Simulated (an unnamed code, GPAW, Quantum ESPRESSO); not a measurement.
# Monolayer MgCl2: surface electronic structure, part 4 of 9

Aim: the bands that angle-resolved photoemission would see on monolayer MgCl2, and the vacuum level.

unnamed code, Quantum ESPRESSO 7.5 and GPAW 26.7.0; DFT, LDA, plane-wave PAW, default files, scalar-relativistic (the session's first sound run).

So far, gap on the k-mesh (eV): step 2 (the crystal that the slab is cut from) 3.92.

**5. Quantum ESPRESSO: self-consistent run**

This step: DFT, LDA, plane waves, ultrasoft GBRV pseudopotentials, scalar-relativistic (Quantum ESPRESSO 7.5).

The main run's cell is run in Quantum ESPRESSO, with other potentials, to see which digits hang on the program.

scf.in

```
&control
  calculation = 'scf'
  prefix = 'pes'
  outdir = './tmp'
  pseudo_dir = './pp'
  tprnfor = .true.
/
&system
  ibrav = 0
  nat = 6
  ntyp = 2
  ecutwfc = 40.0
  ecutrho = 200.0
  occupations = 'smearing'
  nbnd = 34
  smearing = 'fd'
  degauss = 0.00147
/
&electrons
  conv_thr = 3.6e-08
  mixing_beta = 0.3
  electron_maxstep = 120
  mixing_mode = 'local-TF'
/
ATOMIC_SPECIES
Cl 35.4500 cl_lda_v1.4.uspp.F.UPF
Mg 24.3050 mg_lda_v1.4.uspp.F.UPF
CELL_PARAMETERS angstrom
 6.058624643 0.000000000 0.000000000
 0.000000000 3.454654416 0.000000000
 0.000000000 0.000000000 18.554065330
ATOMIC_POSITIONS crystal
Cl 0.250000000 -0.000000000 0.595045961
Cl 0.750000000 0.500000000 0.560539409
Mg 0.500000000 0.000000000 0.500000000
Mg -0.000000000 0.000000000 0.500000000
Cl 0.250000000 0.500000000 0.439460591
Cl 0.750000000 -0.000000000 0.404954039
K_POINTS automatic
4 8 1 0 0 0
```

Launch:

```
OMP_NUM_THREADS=1 mpirun -n 4 pw.x -nk 4 -in scf.in > scf.out
```

Log:

```text
Program PWSCF v.7.5 starts

     This program is part of the open-source Quantum ESPRESSO suite
     for quantum simulation of materials; please cite
         "P. Giannozzi et al., J. Phys.:Condens. Matter 21 395502 (2009);
         "P. Giannozzi et al., J. Phys.:Condens. Matter 29 465901 (2017);
         "P. Giannozzi et al., J. Chem. Phys. 152 154105 (2020);
          URL
     in publications or presentations arising from this work. More details at

     Parallel version (MPI & OpenMP), running on       4 processor cores
     Number of MPI processes:                 4
     Threads/MPI process:                     1

     MPI processes distributed on     1 nodes
     12585 MiB available memory on the printing compute node when the environment starts

     Current dimensions of program PWSCF are:
     Max number of different atomic species (ntypx) = 10
     Max number of k-points (npk) =  40000
     Max angular momentum in pseudopotentials (lmaxx) =  4
     Message from routine setup:
     using ibrav=0 with symmetry is DISCOURAGED, use correct ibrav instead

     K-points division:     npool     =       4
     Subspace diagonalization in iterative solution of the eigenvalue problem:
     a serial algorithm will be used

     G-vector sticks info
     --------------------
     sticks:   dense  smooth     PW     G-vecs:    dense   smooth      PW
     Sum        1187     949    283               125179    89561   14347

     Using Slab Decomposition

     bravais-lattice index     =            0
     lattice parameter (alat)  =      11.4491  a.u.
     unit-cell volume          =    2620.6821 (a.u.)^3
     number of atoms/cell      =            6
     number of atomic types    =            2
     number of electrons       =        48.00
     number of Kohn-Sham states=           34
     kinetic-energy cutoff     =      40.0000  Ry
     charge density cutoff     =     200.0000  Ry
     scf convergence threshold =      3.6E-08
     mixing beta               =       0.3000
     number of iterations used =            8  local-TF  mixing
     Exchange-correlation=  SLA  PZ   NOGX NOGC
                           (   1   1   0   0   0   0   0)

     celldm(1)=  11.449141  celldm(2)=   0.000000  celldm(3)=   0.000000
     celldm(4)=   0.000000  celldm(5)=   0.000000  celldm(6)=   0.000000

     crystal axes: (cart. coord. in units of alat)
               a(1) = (   1.000000   0.000000   0.000000 )
               a(2) = (   0.000000   0.570204   0.000000 )
               a(3) = (   0.000000   0.000000   3.062422 )

     reciprocal axes: (cart. coord. in units 2 pi/alat)
               b(1) = (  1.000000  0.000000  0.000000 )
               b(2) = (  0.000000  1.753757  0.000000 )
               b(3) = (  0.000000  0.000000  0.326539 )

     PseudoPot. # 1 for Cl read from file:
     ./pp/cl_lda_v1.4.uspp.F.UPF
     Pseudo is Ultrasoft + core correction, Zval =  7.0
     Generated by new atomic code, or converted to UPF format
     Using radial grid of  909 points,  6 beta functions with:
                l(1) =   0
                l(2) =   0
                l(3) =   1
                l(4) =   1
                l(5) =   2
                l(6) =   2
     Q(r) pseudized with  8 coefficients,  rinner =    1.300   1.300   1.300
                                                       1.300   1.300

     PseudoPot. # 2 for Mg read from file:
     ./pp/mg_lda_v1.4.uspp.F.UPF
     Pseudo is Ultrasoft, Zval = 10.0
     Generated by new atomic code, or converted to UPF format
     Using radial grid of  821 points,  7 beta functions with:
                l(1) =   0
                l(2) =   0
                l(3) =   0
                l(4) =   1
                l(5) =   1
                l(6) =   2
                l(7) =   2
     Q(r) pseudized with  8 coefficients,  rinner =    1.200   1.200   1.200
                                                       1.200   1.200

     atomic species   valence    mass     pseudopotential
     Cl                7.00    35.45000     Cl( 1.00)
     Mg               10.00    24.30500     Mg( 1.00)

      8 Sym. Ops., with inversion, found ( 4 have fractional translation)

   Cartesian axes

     site n.     atom                  positions (alat units)
         1        Cl     tau(   1) = (   0.2500000   0.0000000   1.8222818  )
         2        Cl     tau(   2) = (   0.7500000   0.2851022   1.7166082  )
         3        Mg     tau(   3) = (   0.5000000   0.0000000   1.5312110  )
         4        Mg     tau(   4) = (   0.0000000   0.0000000   1.5312110  )
         5        Cl     tau(   5) = (   0.2500000   0.2851022   1.3458138  )
         6        Cl     tau(   6) = (   0.7500000   0.0000000   1.2401402  )

     number of k points=    15  Fermi-Dirac smearing, width (Ry)=  0.0015
                       cart. coord. in units 2pi/alat
        k(    1) = (   0.0000000   0.0000000   0.0000000), wk =   0.0625000
        k(    2) = (   0.0000000   0.2192196   0.0000000), wk =   0.1250000
        k(    3) = (   0.0000000   0.4384393   0.0000000), wk =   0.1250000
        k(    4) = (   0.0000000   0.6576589   0.0000000), wk =   0.1250000
        k(    5) = (   0.0000000  -0.8768785   0.0000000), wk =   0.0625000
        k(    6) = (   0.2500000   0.0000000   0.0000000), wk =   0.1250000
        k(    7) = (   0.2500000   0.2192196   0.0000000), wk =   0.2500000
        k(    8) = (   0.2500000   0.4384393   0.0000000), wk =   0.2500000
        k(    9) = (   0.2500000   0.6576589   0.0000000), wk =   0.2500000
        k(   10) = (   0.2500000  -0.8768785   0.0000000), wk =   0.1250000
        k(   11) = (  -0.5000000   0.0000000   0.0000000), wk =   0.0625000
        k(   12) = (  -0.5000000   0.2192196   0.0000000), wk =   0.1250000
        k(   13) = (  -0.5000000   0.4384393   0.0000000), wk =   0.1250000
        k(   14) = (  -0.5000000   0.6576589   0.0000000), wk =   0.1250000
        k(   15) = (  -0.5000000  -0.8768785   0.0000000), wk =   0.0625000

     Dense  grid:   125179 G-vectors     FFT dimensions: (  54,  30, 160)

     Smooth grid:    89561 G-vectors     FFT dimensions: (  48,  27, 144)

     Initial potential from superposition of free atoms

     starting charge      47.3996, renormalised to      48.0000

     negative rho (up, down):  5.937E-02 0.000E+00
     Starting wfcs are   26 randomized atomic wfcs +    8 random wfcs

     Self-consistent Calculation

[...]
total energy              =    -384.03250726 Ry
     estimated scf accuracy    <       0.00041857 Ry

     iteration #  6     ecut=    40.00 Ry     beta= 0.30
     Davidson diagonalization with overlap
     c_bands:  1 eigenvalues not converged
     ethr =  8.72E-07,  avg # of iterations =  7.7

     negative rho (up, down):  5.894E-02 0.000E+00

     total energy              =    -384.03254179 Ry
     estimated scf accuracy    <       0.00021566 Ry

     iteration #  7     ecut=    40.00 Ry     beta= 0.30
     Davidson diagonalization with overlap
     ethr =  4.49E-07,  avg # of iterations =  5.1

     negative rho (up, down):  5.941E-02 0.000E+00

     total energy              =    -384.03255904 Ry
     estimated scf accuracy    <       0.00003134 Ry

     iteration #  8     ecut=    40.00 Ry     beta= 0.30
     Davidson diagonalization with overlap
     ethr =  6.53E-08,  avg # of iterations =  2.3

     negative rho (up, down):  5.772E-02 0.000E+00

     total energy              =    -384.03254262 Ry
     estimated scf accuracy    <       0.00003126 Ry

     iteration #  9     ecut=    40.00 Ry     beta= 0.30
     Davidson diagonalization with overlap
     ethr =  6.51E-08,  avg # of iterations =  2.1

     negative rho (up, down):  5.759E-02 0.000E+00

     total energy              =    -384.03254387 Ry
     estimated scf accuracy    <       0.00000411 Ry

     iteration # 10     ecut=    40.00 Ry     beta= 0.30
     Davidson diagonalization with overlap
     ethr =  8.56E-09,  avg # of iterations =  3.5

     negative rho (up, down):  5.677E-02 0.000E+00

     total energy              =    -384.03253080 Ry
     estimated scf accuracy    <       0.00000281 Ry

     iteration # 11     ecut=    40.00 Ry     beta= 0.30
     Davidson diagonalization with overlap
     ethr =  5.85E-09,  avg # of iterations =  6.2

     negative rho (up, down):  5.651E-02 0.000E+00

     total energy              =    -384.03252802 Ry
     estimated scf accuracy    <       0.00000040 Ry

     iteration # 12     ecut=    40.00 Ry     beta= 0.30
     Davidson diagonalization with overlap
     ethr =  8.32E-10,  avg # of iterations =  3.9

     negative rho (up, down):  5.621E-02 0.000E+00

     total energy              =    -384.03252728 Ry
     estimated scf accuracy    <       0.00000018 Ry

     iteration # 13     ecut=    40.00 Ry     beta= 0.30
     Davidson diagonalization with overlap
     ethr =  3.78E-10,  avg # of iterations =  3.2

     negative rho (up, down):  5.620E-02 0.000E+00

     End of self-consistent calculation

          k = 0.0000 0.0000 0.0000 ( 11265 PWs)   bands (ev):

   -77.6868 -77.6845 -45.1677 -45.1421 -45.1391 -45.1359 -45.0885 -45.0750
   -18.9940 -18.5332 -17.4431 -17.2882  -8.8704  -7.9838  -7.4779  -7.1407
    -6.3414  -6.0780  -5.5297  -5.3907  -5.2568  -5.2315  -4.2258  -4.0322
     0.5629   1.5646   2.1061   2.3023   3.0264   3.1486   3.8869   3.9999
     4.9530   5.1431

          k = 0.0000 0.2192 0.0000 ( 11237 PWs)   bands (ev):

   -77.6867 -77.6844 -45.1675 -45.1420 -45.1402 -45.1369 -45.0884 -45.0749
   -18.9189 -18.4864 -17.4022 -17.2741  -8.7435  -7.9498  -7.3825  -7.1351
    -6.8083  -6.4926  -5.5451  -5.3339  -5.3124  -5.2960  -4.4914  -4.3982
     1.0518   2.1624   2.2323   2.8112   3.1768   3.3252   4.1749   4.1784
     4.4531   4.9895

          k = 0.0000 0.4384 0.0000 ( 11203 PWs)   bands (ev):

   -77.6866 -77.6843 -45.1670 -45.1430 -45.1418 -45.1394 -45.0882 -45.0748
   -18.7212 -18.3689 -17.3005 -17.2504  -8.3849  -8.1839  -7.5714  -7.2750
    -7.1138  -6.8515  -5.7144  -5.5747  -5.4413  -5.4316  -5.0643  -4.9128
     1.9735   2.1692   3.3338   3.3343   3.7044   3.7835   3.8815   4.5159
     4.6667   4.8953

          k = 0.0000 0.6577 0.0000 ( 11167 PWs)   bands (ev):

   -77.6865 -77.6842 -45.1666 -45.1458 -45.1419 -45.1415 -45.0880 -45.0746
   -18.4911 -18.2443 -17.2504 -17.1938  -8.7902  -8.2554  -7.8842  -7.1532
    -6.9577  -6.7364  -6.0030  -5.8194  -5.7764  -5.6811  -5.4573  -5.1584
     1.9290   2.7633   2.9718   3.4224   3.6863   4.2249   4.4525   4.5299
     5.0853   5.2480

          k = 0.0000-0.8769 0.0000 ( 11178 PWs)   bands (ev):

[...]
4.8539   5.6239

          k = 0.2500 0.0000 0.0000 ( 11207 PWs)   bands (ev):

[...]
4.8792   4.9453

          k = 0.2500 0.2192 0.0000 ( 11216 PWs)   bands (ev):

[...]
4.5649   4.7908

          k = 0.2500 0.4384 0.0000 ( 11211 PWs)   bands (ev):

[...]
4.7072   4.8806

          k = 0.2500 0.6577 0.0000 ( 11184 PWs)   bands (ev):

[...]
5.2880   5.4026

          k = 0.2500-0.8769 0.0000 ( 11146 PWs)   bands (ev):

[...]
5.8227   5.8971

          k =-0.5000 0.0000 0.0000 ( 11212 PWs)   bands (ev):

[...]
4.5584   4.5584

          k =-0.5000 0.2192 0.0000 ( 11192 PWs)   bands (ev):

[...]
4.6780   4.6780

          k =-0.5000 0.4384 0.0000 ( 11166 PWs)   bands (ev):

[...]
4.9191   4.9191

          k =-0.5000 0.6577 0.0000 ( 11176 PWs)   bands (ev):

   -77.6854 -77.6854 -45.1534 -45.1534 -45.1439 -45.1439 -45.0819 -45.0819
   -18.3604 -18.3604 -17.2320 -17.2320  -8.7227  -8.7227  -7.7803  -7.7803
    -6.4362  -6.4362  -5.8158  -5.8158  -5.5624  -5.5624  -5.1990  -5.1990
     1.8293   1.8293   2.4306   2.4306   3.5610   3.5610   4.7428   4.7429
     5.1208   5.1209

          k =-0.5000-0.8769 0.0000 ( 11116 PWs)   bands (ev):

   -77.6853 -77.6853 -45.1532 -45.1532 -45.1450 -45.1450 -45.0818 -45.0818
   -18.2857 -18.2857 -17.2010 -17.2010  -8.9871  -8.9871  -7.8165  -7.8165
    -6.2179  -6.2179  -5.9322  -5.9322  -5.4912  -5.4912  -5.3626  -5.3626
     1.5566   1.5566   2.3104   2.3104   3.3840   3.3840   4.5358   4.5358
     6.1882   6.1882

     the Fermi energy is    -1.5126 ev

!    total energy              =    -384.03252733 Ry
     estimated scf accuracy    <          5.7E-09 Ry
     smearing contrib. (-TS)   =       0.00000000 Ry
     internal energy E=F+TS    =    -384.03252733 Ry

     The total energy is F=E-TS. E is the sum of the following terms:
     one-electron contribution =   -1565.85865179 Ry
     hartree contribution      =     778.18331174 Ry
     xc contribution           =     -70.75402880 Ry
     ewald contribution        =     474.39684152 Ry

     convergence has been achieved in  13 iterations

     negative rho (up, down):  5.620E-02 0.000E+00

     Forces acting on atoms (cartesian axes, Ry/au):

     atom    1 type  1   force =     0.00000000    0.00000000    0.00334204
     atom    2 type  1   force =     0.00000000    0.00000000    0.00193102
     atom    3 type  2   force =     0.00000000    0.00000000    0.00000000
     atom    4 type  2   force =     0.00000000    0.00000000   -0.00000000
     atom    5 type  1   force =     0.00000000    0.00000000   -0.00193102
     atom    6 type  1   force =     0.00000000    0.00000000   -0.00334204

     Total force =     0.005459     Total SCF correction =     0.000118

     XML data file, charge density, pseudopotentials, collected wavefunctions

     Called by init_run:

     Called by electrons:

     Called by c_bands:

     Called by *egterg:

     Called by h_psi:

     General routines

     Parallel routines

=------------------------------------------------------------------------------=
   JOB DONE.
=------------------------------------------------------------------------------=
```

Hardware: 4 MPI ranks of Intel Xeon 6975P-C (Granite Rapids), shared host.

This step gave:

| Property | Result |
| --- | --- |
| free energy | -5225.0287 eV |
| Fermi energy | -1.513 eV |
| gap on the k-mesh | 4.595 eV |

**6. Quantum ESPRESSO: planar potential**

pp.x writes the bare plus Hartree potential and average.x takes its planar mean, whose flat part in the vacuum is the vacuum level.

pp.in

```
&inputpp
  prefix = 'pes'
  outdir = './tmp'
  filplot = 'v.dat'
  plot_num = 11
/
```

average.in

```
1
v.dat
1.0
400
3
3.779
```

Launch:

```
OMP_NUM_THREADS=1 pp.x -in pp.in > pp.out
OMP_NUM_THREADS=1 average.x < average.in > average.out
```

Log:

```text
[banner, memory and clock lines left out]
Program POST-PROC v.7.5 starts

          URL

     ./tmp/pes.save/

     IMPORTANT: XC functional enforced from input :
     Exchange-correlation= PZ
                           (   1   1   0   0   0   0   0)
     Any further DFT definition will be discarded
     Please, verify this is what you really want

     G-vector sticks info

     negative rho (up, down):  5.620E-02 0.000E+00

     Calling punch_plot, plot_num =  11
     Writing data to file  v.dat
     Message from routine chdens:
     namelist plot not found or invalid, exiting
```

Numbers from this step:

```
ionisation potential, upper face                                    : 7.522 eV
upper vacuum level less the lowest empty level (Kohn–Sham affinity) : 2.927 eV
ionisation potential, lower face                                    : 7.522 eV
```

From the valence-band maximum. Table of planar mean, electrostatic potential by z:

z (Å), planar mean, electrostatic potential (eV) and a bar from the least value:
```
      0.0       7.52 ##############################
      0.5       7.52 ##############################
      1.0       7.52 ##############################
      1.5       7.52 ##############################
      2.0       7.52 ##############################
      2.5       7.52 ##############################
      3.0       7.52 ##############################
      3.5       7.52 ##############################
      4.0       7.52 ##############################
      4.5       7.52 ##############################
      5.0       7.52 ##############################
      5.5       7.50 ##############################
      6.0       7.39 ##############################
      6.5       6.75 ############################
      7.0       3.35 #####################
      7.5      -4.02 #####
      8.0      -6.29 
      8.5      -4.03 #####
      9.0      -5.77 #
      9.5      -6.31 
     10.0      -3.70 ######
     10.5      -6.27 
     11.0      -4.51 ####
     11.5       2.58 ###################
     12.0       6.59 ############################
     12.5       7.36 ##############################
     13.0       7.49 ##############################
     13.5       7.52 ##############################
     14.0       7.52 ##############################
     14.5       7.52 ##############################
     15.0       7.52 ##############################
     15.5       7.52 ##############################
     16.0       7.52 ##############################
     16.5       7.52 ##############################
     17.0       7.52 ##############################
     17.5       7.52 ##############################
     18.0       7.52 ##############################
     18.5       7.52 ##############################
```

(Part 4 of 9 ends here.)

[Logs are printed without paths, hosts, clocks, repeated set-up lines and the standing remarks that a program may print on its own settings, such as how far it seeks lower states.]

[Hosts, paths, dates, database ids (printed as entryN), source tags and the programs' standing remarks are cut or masked in the printed files.]

[Maps of the electrostatic potential energy from the unnamed code leave out the sawtooth potential of an applied field or a dipole correction, so their vacuum need not be flat; work functions include it.]
